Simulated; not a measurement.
# Angle-resolved view of trilayer GeSe, part 2 of 4

Aim: the bands that angle-resolved photoemission would see on trilayer GeSe, and the vacuum level.

DFT, PBEsol, plane-wave PAW, default files, scalar-relativistic (the session's first sound run).

So far, gap on the k-mesh (eV): step 2 (the crystal that the slab is cut from) 0.581.

## (3) Relaxing the atoms

System of this step: GeSe. The cell holds 12 atoms: 6 Ge and 6 Se. Cell: a = 3.820 Å, b = 4.380 Å, c = 28.574 Å, α = 90.0°, β = 90.0°, γ = 90.0°. It derives from GeSe. How the cell was made: sheets cut from a layered crystal; 3 sheets. Regions: L1, 2 atoms (1 Se and 1 Ge); L2, 2 atoms (1 Ge and 1 Se); L3, 2 atoms (1 Se and 1 Ge); mid, 2 atoms (1 Se and 1 Ge); rest, 4 atoms (2 Ge and 2 Se). Vacuum lies along c.

The cut or typed positions aren't at rest, and spectra shift with geometry, so the relaxation comes first. A dispersion term is on, which sets the spacing of the sheets.

The input, input.yaml:

```yaml
crystal:
  lattice:
    - [3.82, 0.0, 0.0]
    - [0.0, 4.38, 0.0]
    - [0.0, 0.0, 28.57382]
  atoms:
    - { symbol: Ge, position: [0.25, 0.394, 0.737521969] }
    - { symbol: Se, position: [0.75, 0.003, 0.727326273] }
    - { symbol: Se, position: [0.25, 0.503, 0.650292121] }
    - { symbol: Ge, position: [0.75, 0.894, 0.640096424] }
    - { symbol: Ge, position: [0.25, 0.106, 0.548712773] }
    - { symbol: Se, position: [0.75, 0.497, 0.538517076] }
    - { symbol: Se, position: [0.25, 0.997, 0.461482924] }
    - { symbol: Ge, position: [0.75, 0.606, 0.451287227] }
    - { symbol: Ge, position: [0.25, 0.394, 0.359903576] }
    - { symbol: Se, position: [0.75, 0.003, 0.349707879] }
    - { symbol: Se, position: [0.25, 0.503, 0.272673727] }
    - { symbol: Ge, position: [0.75, 0.894, 0.262478031] }
kpoints:
  mp_grid: { grid: [6, 6, 1] }
scf:
  occupations: { method: fermi_dirac, width: 0.02 }
  n_extra_bands: 11
hamiltonian:
  xc: pbesol
  pseudopotentials: { kind: paw }
  dispersion: d3bj
output:
  forces: true
  write_potential: true
  volumetric_format: []
relax:
  f_tol: 0.03
  max_steps: 45
```

On the command line:

```sh
$ dft run input.yaml --threads 4 --pin off --max-ram 12288MiB --backend cpu --events-out ev --progress --plain --runs-dir out
```

Numbers of over 12 decimals in the logs are rounded to 6 here.

Output:

```text
[...]
Crystal: 12 atoms, lattice volume = 478.086 Å³
Basis set: ecut = 420 eV, 9369 PW (Γ), exchange–correlation on 54×60×384 points (8 copies of the dense FFT grid, shifted against one another)
Bands: 101, of which v1, the nominal top of the filled ones, is band 90 counted from 1 (89 counted from 0)
Symmetry: 4 space group operations
[...]
k-points: 16 of 36 (time reversal used)
[...]
SCF iter   1: F=—  HF=-58071.895766 eV  |F-HF|=—  |Δ(HF+E_count)|=         —  Δρ=2.01e-3  dr2=5.95e-2  ethr=1.77e-3  ⟨swp⟩=6.6  Hψ=6022  notcnv=0  defer=1
[...]
SCF iter   6: F=-58071.881888 eV  HF=-58071.881888 eV  |F-HF|=1.20e-7  |Δ(HF+E_count)|=   3.29e-5  Δρ=2.41e-5  dr2=6.36e-6  ethr=1.25e-8  ⟨swp⟩=11.0  Hψ=15526  notcnv=0
WARN: dispersion: an atom stands within reach of a switch of its C6 between two reference coordination numbers of its element: through that C6 alone, e_disp changes by 0.025 eV or more while the distances to its neighbours run over a stretch of 0.05 Å that contains this geometry (sites counted from 0 in the run's list of atoms or, in a supercell that it derives, in that cell's: here a list of 12) — site 3 (Ge): coordination number 3.425 (about 3.20 to 3.65 with every neighbour 0.05 Å farther or nearer), switch near 3.408 between the references 3.897 (weight 0.53) and 2.919 (weight 0.47), e_disp changing by some 0.03 eV; [rest of the remark cut]
SCF 1 converged in 6 iterations: F = -58071.881888 eV  dr2 = 6.36e-6
[...]
relax step   1: F+E_penalty+E_count = -58071.88188771 eV  Δ(F+E_penalty+E_count) = +0.000e0 eV  max|allowed force component| = 2.335e-1 eV/Å  Δτ_max = 0.0000 Å  (6 SCF iters, dr2 threshold 2.25e-5 eV, accepted)
[...]
iter 1 solved again at ethr=4.08e-5 eV; its pass at ethr=3.10e-3 eV (dr2=7.34e-2 eV) is discarded
[...]
SCF iter   8: F=-58071.920449 eV  HF=-58071.920449 eV  |F-HF|=1.18e-7  |Δ(HF+E_count)|=   1.35e-7  Δρ=3.57e-6  dr2=2.47e-7  ethr=1.89e-9  ⟨swp⟩=9.9  Hψ=14031  notcnv=0
[...]
SCF 2 converged in 8 iterations: F = -58071.920449 eV  dr2 = 2.47e-7
  Residual-converged pass: ⟨swp⟩=1.1  Hψ=1681  notcnv=0  max |occ|·‖R‖ = 7.0e-9 eV (tolerance 1.0e-8 eV)  dr2=2.47e-7  dr2_onsite=9.37e-9  max |Δocc| = 8.0e-22
[...]
relax step   2: F+E_penalty+E_count = -58071.92044919 eV  Δ(F+E_penalty+E_count) = -3.856e-2 eV  max|allowed force component| = 1.244e-1 eV/Å  Δτ_max = 0.1915 Å  (8 SCF iters, dr2 threshold 3.41e-6 eV, accepted)
SCF iter   1: F=—  HF=-58071.939308 eV  |F-HF|=—  |Δ(HF+E_count)|=         —  Δρ=2.80e-3  dr2=2.49e-2  ethr=1.26e-4  ⟨swp⟩=5.2  Hψ=3551  notcnv=0  defer=74
[...]
SCF iter   7: F=-58071.935392 eV  HF=-58071.935392 eV  |F-HF|=2.73e-7  |Δ(HF+E_count)|=   3.88e-7  Δρ=4.68e-6  dr2=2.15e-7  ethr=5.37e-10  ⟨swp⟩=9.1  Hψ=13786  notcnv=0
[...]
SCF 3 converged in 7 iterations: F = -58071.935392 eV  dr2 = 2.15e-7
relax step   3: F+E_penalty+E_count = -58071.93539234 eV  Δ(F+E_penalty+E_count) = -1.494e-2 eV  max|allowed force component| = 2.833e-2 eV/Å  Δτ_max = 0.0853 Å  (7 SCF iters, dr2 threshold 9.67e-7 eV, accepted)
[...]
SCF iter   2: F=-58071.935392 eV  HF=-58071.935392 eV  |F-HF|=1.82e-7  |Δ(HF+E_count)|=   6.07e-6  Δρ=2.99e-6  dr2=9.75e-8  ethr=5.56e-11  ⟨swp⟩=6.4  Hψ=10860  notcnv=0
[...]
SCF 4 converged in 2 iterations: F = -58071.935392 eV  dr2 = 9.75e-8
relax step   4: F+E_penalty+E_count = -58071.93539238 eV  Δ(F+E_penalty+E_count) = -4.124e-8 eV  max|allowed force component| = 2.833e-2 eV/Å  Δτ_max = 0.0000 Å  (2 SCF iters, accepted)
NSCF: frozen V_eff on 16 k-points
the band table was solved once a step of the walk had ended and its energy, with any forces and stress, was formed, with the checks that follow a solve (6805 applications of the Hamiltonian). They found nothing against the state; the energy, forces and stress were not computed again (output.eigenvalues in the input reference)
WARN: The input density's exchange-correlation potential varies sharply where the density is thin. Do not read a vacuum level from v_tot or v_xc, or from such a field of the output density. On a cell that repeats whose density bears no net charge and no dipole along the vacuum's axis use v_es (v_loc + v_h of the components); under efield.dipole_correction with no amplitude use v_es + v_field, which holds any external [...]
SCF converged after 2 iterations
Free energy (F): -58071.935392 eV
[...]
Internal energy: -58071.935392 eV  (E = F + TS)
E sigma→0 (E₀):  -58071.935392 eV
Fermi energy:    3.377341 eV
[...]
--- Forces (eV/Å), atoms counted from 1 ---
  atom   1  Ge     0.00000000     0.02832839    -0.02438463
  atom   2  Se    -0.00000000    -0.01691062     0.02238015
  atom   3  Se    -0.00000000    -0.02398206    -0.00023795
  atom   4  Ge     0.00000000     0.02380504     0.01334824
  atom   5  Ge    -0.00000000    -0.00878360    -0.00185565
  atom   6  Se     0.00000000    -0.00245848    -0.01959714
  atom   7  Se     0.00000000    -0.00245848     0.01959714
  atom   8  Ge    -0.00000000    -0.00878360     0.00185565
  atom   9  Ge     0.00000000     0.02380504    -0.01334824
  atom  10  Se    -0.00000000    -0.02398206     0.00023795
  atom  11  Se    -0.00000000    -0.01691062    -0.02238015
  atom  12  Ge     0.00000000     0.02832839     0.02438463
  max |Σ_I F_I| component: 2.66e-6 eV/Å
--- Band table (eV; the first three rows and the last of 16) ---
  k-point 0: bands = [... 86 lower, 1.4966, 2.1458, 2.5131, 2.7349, 3.9015, 4.8958, 5.3657, 5.4136, ... 7 higher]
  k-point 1: bands = [... 86 lower, 1.8544, 1.8761, 2.2968, 2.5979, 3.9570, 4.9361, 5.2838, 5.4764, ... 7 higher]
  k-point 2: bands = [... 86 lower, 2.0629, 2.5409, 2.7844, 2.9371, 4.1044, 4.3634, 4.5487, 4.5606, ... 7 higher]
  k-point 15: bands = [... 86 lower, 1.3647, 1.3647, 1.4555, 1.4555, 5.6888, 5.6888, 5.7730, 5.7730, ... 7 higher]
--- Relaxed structure (4 steps of the walk, 4 accepted, 0 SCFs on fresh bases) ---
  F+E_penalty+E_count = -58071.93539238 eV   max|allowed force component| = 2.833e-2 eV/Å
  atoms:
    - { symbol: Ge, position: [0.25, 0.395438, 0.733349] }
    - { symbol: Se, position: [0.750000, -0.000169247, 0.728716] }
    - { symbol: Se, position: [0.25, 0.498140, 0.646633] }
    - { symbol: Ge, position: [0.750000, 0.891469, 0.640696] }
    - { symbol: Ge, position: [0.25, 0.111035, 0.548085] }
    - { symbol: Se, position: [0.750000, 0.501089, 0.539928] }
    - { symbol: Se, position: [0.25, 1.001089, 0.460072] }
    - { symbol: Ge, position: [0.750000, 0.611035, 0.451915] }
    - { symbol: Ge, position: [0.25, 0.391469, 0.359304] }
    - { symbol: Se, position: [0.750000, -0.00186036, 0.353367] }
    - { symbol: Se, position: [0.25, 0.499831, 0.271284] }
    - { symbol: Ge, position: [0.750000, 0.895438, 0.266651] }
```

Elapsed: 79 s, on 4 threads of Arm Neoverse V1, shared host; peak memory 1.5 GiB; 5.2 min of CPU time.

The steps of the relaxation:

```
step  energy less that of the first step (eV)  largest force component (eV/Å)
   1                                   0.0000                          0.2335
   2                                  -0.0386                          0.1244
   3                                  -0.0535                          0.0283
   4                                  -0.0535                          0.0283
```

Forces are held to the 4 operations that the run works with; a distortion that breaks them can't arise in this run.

The atoms that moved most (Å):

```
atom     dx      dy      dz  length
 Ge1  0.000   0.006  -0.119   0.119
Ge12  0.000   0.006   0.119   0.119
 Se3  0.000  -0.021  -0.105   0.107
Se10  0.000  -0.021   0.105   0.107
 Se6  0.000   0.018   0.040   0.044
 Se7  0.000   0.018  -0.040   0.044
 Se2  0.000  -0.014   0.040   0.042
Se11  0.000  -0.014  -0.040   0.042
```

Numbers from this step:

| Item | Value |
| --- | --- |
| free energy | -58071.9354 eV |
| Fermi energy | 3.377 eV |
| symmetry operations | 4 |
| gap on the k-mesh | 0.8807 eV |
| ionisation potential, upper face | 4.655 eV |
| upper vacuum level less the lowest empty level (Kohn–Sham affinity) | 3.774 eV |
| ionisation potential, lower face | 4.655 eV |

The relaxation ends 4.5 meV an atom lower, with a largest force component of 0.028 eV/Å.

## (4) Bands by layer

This is the main run. States are solved along the surface zone's path and weighed by where they lie along the normal, since photoemission sees the top layers.

The input, input.yaml:

```yaml
crystal:
  lattice:
    - [3.82, 0.0, 0.0]
    - [0.0, 4.38, 0.0]
    - [0.0, 0.0, 28.57382]
  atoms:
    - { symbol: Ge, position: [0.25, 0.3954376497, 0.7333485791] }
    - { symbol: Se, position: [0.75, -0.0001692468, 0.728716049] }
    - { symbol: Se, position: [0.25, 0.4981396413, 0.6466332158] }
    - { symbol: Ge, position: [0.75, 0.8914686835, 0.6406961142] }
    - { symbol: Ge, position: [0.25, 0.111034591, 0.5480846126] }
    - { symbol: Se, position: [0.75, 0.5010886814, 0.5399281463] }
    - { symbol: Se, position: [0.25, 1.0010886814, 0.4600718537] }
    - { symbol: Ge, position: [0.75, 0.611034591, 0.4519153874] }
    - { symbol: Ge, position: [0.25, 0.3914686835, 0.3593038858] }
    - { symbol: Se, position: [0.75, -0.0018603587, 0.3533667842] }
    - { symbol: Se, position: [0.25, 0.4998307532, 0.271283951] }
    - { symbol: Ge, position: [0.75, 0.8954376497, 0.2666514209] }
kpoints:
  mp_grid: { grid: [8, 6, 1] }
scf:
  occupations: { method: fermi_dirac, width: 0.02 }
  n_extra_bands: 16
hamiltonian:
  xc: pbesol
  pseudopotentials: { kind: paw }
output:
  forces: true
  write_potential: true
  volumetric_format: []
  efg: { contact_densities: true }
  dos:
    projected: true
    de: 0.05
    e_range: [-30, 12]
    method: { smearing: { sigma: 0.12, scheme: gaussian } }
  eigenstates:
    kpoints:
      - [0.5, 0.0, 0.0]
      - [0.45, 0.0, 0.0]
      - [0.4, 0.0, 0.0]
      - [0.35, 0.0, 0.0]
      - [0.3, 0.0, 0.0]
      - [0.25, 0.0, 0.0]
      # [... 28 more points ...]
      - [0.5, 0.125, 0.0]
      - [0.5, 0.0625, 0.0]
    e_range: [-8.0, 6.0]
    unfold:
      supercell_matrix: [[1, 0, 0], [0, 1, 0], [0, 0, 1]]
      layers:
        axis: 3
        edges: [0.126663, 0.356335, 0.410315, 0.589685, 0.643664, 0.873336]
```

Output:

```text
[...]
Crystal: 12 atoms, lattice volume = 478.086 Å³
Basis set: ecut = 420 eV, 9369 PW (Γ), exchange–correlation on 54×60×384 points (8 copies of the dense FFT grid, shifted against one another)
Bands: 106, of which v1, the nominal top of the filled ones, is band 90 counted from 1 (89 counted from 0)
Symmetry: 4 space group operations
[...]
k-points: 20 of 48 (time reversal used)
[...]
SCF iter   1: F=—  HF=-58068.669335 eV  |F-HF|=—  |Δ(HF+E_count)|=         —  Δρ=2.11e-3  dr2=7.83e-2  ethr=1.77e-3  ⟨swp⟩=6.3  Hψ=7648  notcnv=0  defer=30
[...]
SCF iter   8: F=-58068.651737 eV  HF=-58068.651737 eV  |F-HF|=4.82e-8  |Δ(HF+E_count)|=   8.31e-7  Δρ=3.38e-6  dr2=8.87e-8  ethr=5.56e-11  ⟨swp⟩=14.2  Hψ=16744  notcnv=0
SCF 1 converged in 8 iterations: F = -58068.651737 eV  dr2 = 8.87e-8
[...]
SCF converged after 8 iterations
Free energy (F): -58068.651737 eV
[...]
Internal energy: -58068.651737 eV  (E = F + TS)
E sigma→0 (E₀):  -58068.651737 eV
Fermi energy:    3.382602 eV
[...]
--- Forces (eV/Å), atoms counted from 1 ---
  atom   1  Ge     0.00000000     0.04296406     0.00197704
  atom   2  Se    -0.00000000    -0.04224531     0.01163617
  atom   3  Se    -0.00000000    -0.07221735    -0.02012443
  atom   4  Ge     0.00000000     0.07202723    -0.01630808
  atom   5  Ge    -0.00000000    -0.04596911     0.06744814
  atom   6  Se     0.00000000     0.04543416    -0.03157436
  atom   7  Se     0.00000000     0.04543416     0.03157436
  atom   8  Ge    -0.00000000    -0.04596911    -0.06744814
  atom   9  Ge     0.00000000     0.07202723     0.01630808
  atom  10  Se    -0.00000000    -0.07221735     0.02012443
  atom  11  Se    -0.00000000    -0.04224531    -0.01163617
  atom  12  Ge     0.00000000     0.04296406    -0.00197704
  max |Σ_I F_I| component: 1.26e-5 eV/Å
[...]
atom   1  Ge V_zz =    -6.165141   η = 0.0527   by run symmetry: allowed
            electrostatic potential = -4315.257997 V   contact ρ = 209894.580664 e/Å³
  atom   2  Se V_zz =   -10.044026   η = 0.1084   by run symmetry: allowed
            electrostatic potential = -4704.271824 V   contact ρ = 262404.660149 e/Å³
  atom   3  Se V_zz =    -7.654927   η = 0.0802   by run symmetry: allowed
            electrostatic potential = -4704.136224 V   contact ρ = 262404.963843 e/Å³
  atom   4  Ge V_zz =    -6.256859   η = 0.2157   by run symmetry: allowed
            electrostatic potential = -4315.154116 V   contact ρ = 209893.696979 e/Å³
  atom   5  Ge V_zz =    -6.065383   η = 0.2436   by run symmetry: allowed
            electrostatic potential = -4315.156222 V   contact ρ = 209893.211846 e/Å³
  atom   6  Se V_zz =    -8.695938   η = 0.0253   by run symmetry: allowed
            electrostatic potential = -4704.169342 V   contact ρ = 262405.229458 e/Å³
  atom   7  Se V_zz =    -8.695938   η = 0.0253   by run symmetry: allowed
            electrostatic potential = -4704.169342 V   contact ρ = 262405.229458 e/Å³
  atom   8  Ge V_zz =    -6.065383   η = 0.2436   by run symmetry: allowed
            electrostatic potential = -4315.156222 V   contact ρ = 209893.211846 e/Å³
  atom   9  Ge V_zz =    -6.256859   η = 0.2157   by run symmetry: allowed
            electrostatic potential = -4315.154116 V   contact ρ = 209893.696979 e/Å³
  atom  10  Se V_zz =    -7.654927   η = 0.0802   by run symmetry: allowed
            electrostatic potential = -4704.136224 V   contact ρ = 262404.963843 e/Å³
  atom  11  Se V_zz =   -10.044026   η = 0.1084   by run symmetry: allowed
            electrostatic potential = -4704.271824 V   contact ρ = 262404.660149 e/Å³
  atom  12  Ge V_zz =    -6.165141   η = 0.0527   by run symmetry: allowed
            electrostatic potential = -4315.257997 V   contact ρ = 209894.580664 e/Å³
--- Band table (eV; the first three rows and the last of 20) ---
  k-point 0: bands = [... 86 lower, 1.4961, 2.1460, 2.5136, 2.7350, 3.9017, 4.8958, 5.3650, 5.4124, ... 12 higher]
  k-point 1: bands = [... 86 lower, 1.8547, 1.8767, 2.2973, 2.5981, 3.9571, 4.9359, 5.2830, 5.4754, ... 12 higher]
  k-point 2: bands = [... 86 lower, 2.0630, 2.5410, 2.7850, 2.9376, 4.1036, 4.3631, 4.5484, 4.5605, ... 12 higher]
  k-point 19: bands = [... 86 lower, 1.3653, 1.3653, 1.4557, 1.4557, 5.6887, 5.6887, 5.7728, 5.7728, ... 12 higher]
```

Run time: 1.9 min. Hardware: 4 threads; peak memory 2.3 GiB.

This step gave:

| Item | Value |
| --- | --- |
| free energy | -58068.6517 eV |
| Fermi energy | 3.383 eV |
| gap on the k-mesh | 0.8903 eV |
| share of occupied states in no projected shell | 0.0033 of the occupied states in the window |
| ionisation potential, upper face | 4.588 eV |
| upper vacuum level less the lowest empty level (Kohn–Sham affinity) | 3.787 eV |
| ionisation potential, lower face | 4.588 eV |
| gap on the path | 0.8010 eV |

A(k,E), total over k along the path and E. Zero: valence-band maximum.

Ten even steps from '_' (0.1 eV⁻¹) to '@' (7.6 eV⁻¹), each cell a mean:
```
------++==++##@@%%**++****++++++********##++**++------========++##@@%%==--
--==++++##**++**##******%%@@##****##**##**++##--::--==**##**++==++--%%++--
********++==++--::--======++****##%%%%**==##::::----::......::==--++--##**
@@%%##**====--::..::::::::::==++++**####%%++--::..____________..--==++++@@
@@@@**======::..............::========++==..______________________--**@@@@
::------::......................::::......__________________________::--::
........__________....________..::::......____________________________....
______......::----------::::::====++++****--..____________________________
....::==++++==------------==++==--++##****##++::..______________....::....
######++==------::::----++**++==++==::::..--**++====----::----====++**####
####**++++==++++********##****##%%####++------++====++******++==++****####
######****++++++++++++++----==**##%%%%@@==--============----========++**##
%%##****++==--::::::::::--**####**++==**%%====++++==..........::==****##%%
**##******************######**------::--**##====++++==::....--++****####**
======++++********++++++++::..::::::------**++::--++++++++++****++**##++==
....::::::------------::::::......::......--##++::::==**##**++==####::....
______..::....::::::::::..........__________::**##++++++++++##%%++..______
__________..::::::::::::::....________________..==****######++::..________
______________..==++++==::________________________..::::::....____________
____________::==--....::--::______________________________________________
________..----..________..--::..__________________________________________
______..--::______________..::::..________________________________________
```
Columns: k along the path (Å⁻¹) from 0 to 3.08; rows upwards: E (eV) from -7.25 to 3.44.

(Part 2 of 4 ends here.)

[Logs are printed without paths, hosts, clocks, repeated set-up lines and the standing remarks that a program may print on its own settings, such as how far it seeks lower states.]

[Hosts, paths, dates, database ids (printed as entryN), source tags and the programs' standing remarks are cut or masked in the printed files.]

[Maps of the electrostatic potential energy from the program leave out the sawtooth potential of an applied field or a dipole correction, so their vacuum need not be flat; work functions include it.]
